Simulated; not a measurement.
Consider MoSeS (model structure).

The cell holds 3 atoms: 1 Mo, 1 Se and 1 S. Cell: a = 3.226 Å, b = 3.226 Å, c = 30.142 Å, α = 90.0°, β = 90.0°, γ = 60.0°. The S of the upper face replaced by Se in a single layer of MoS2. Vacuum lies along c.

```xyz
3
Lattice="3.2258 0.0000 0.0000 1.6129 2.7936 0.0000 0.0000 0.0000 30.1418" Properties=species:S:1:pos:R:3
Mo    1.6129    0.9312    9.4462
Se    3.2258    1.8624   11.2315
S     0.0000    0.0000    7.9085
```

Computed with an electronic-structure code: DFT, PBE, plane-wave PAW, default files, scalar-relativistic, ground state. Run with cutoff 420 eV, 8×8×1 k-mesh, Fermi-Dirac occupations, smearing width 0.05 eV, k spacing 0.3 Å⁻¹, paw, geometry relaxed.

Give the electronic bands at this level of theory.

An even count of 36 valence electrons could fill 18 bands, but bands overlap in energy here, so the system is a metal. Of the bands kept, 1 crosses the Fermi level on this path.

The electronic bands at the labelled points (eV, zero at the Fermi level; # counts the bands kept):

| point | #4 | #5 | #6 | #7 | #8 | #9 | #10 | #11 |
| --- | --- | --- | --- | --- | --- | --- | --- | --- |
| Γ | -3.15 | -0.94 | -0.78 | -0.78 | 0.32 | 0.32 | 3.25 | 3.25 |
| halfway | -3.35 | -2.44 | -1.55 | -1.35 | 0.42 | 0.93 | 2.42 | 3.10 |
| M | -3.73 | -2.87 | -1.97 | -1.26 | 1.12 | 1.62 | 3.25 | 3.76 |
| halfway | -4.02 | -3.45 | -2.88 | -0.63 | 0.97 | 1.40 | 2.49 | 3.75 |
| K | -3.77 | -3.74 | -3.73 | 0.24 | 0.47 | 0.87 | 3.08 | 3.09 |
| halfway | -3.50 | -2.88 | -2.09 | -0.75 | 0.12 | 1.14 | 2.22 | 3.12 |
| Γ | -3.15 | -0.94 | -0.78 | -0.78 | 0.32 | 0.32 | 3.25 | 3.25 |

Cost of the run (SCF and bands, PBE, MoSeS, 3 atoms, k-mesh 8×8×1, cutoff 420 eV): 5.8 s of wall time on 4 threads of Intel Xeon Platinum 8488C (Sapphire Rapids), shared host.

[Logs are printed without paths, hosts, clocks, repeated set-up lines and the standing remarks that a program may print on its own settings, such as how far it seeks lower states.]

[Hosts, paths, dates, database ids (printed as entryN), source tags and the programs' standing remarks are cut or masked in the printed files.]
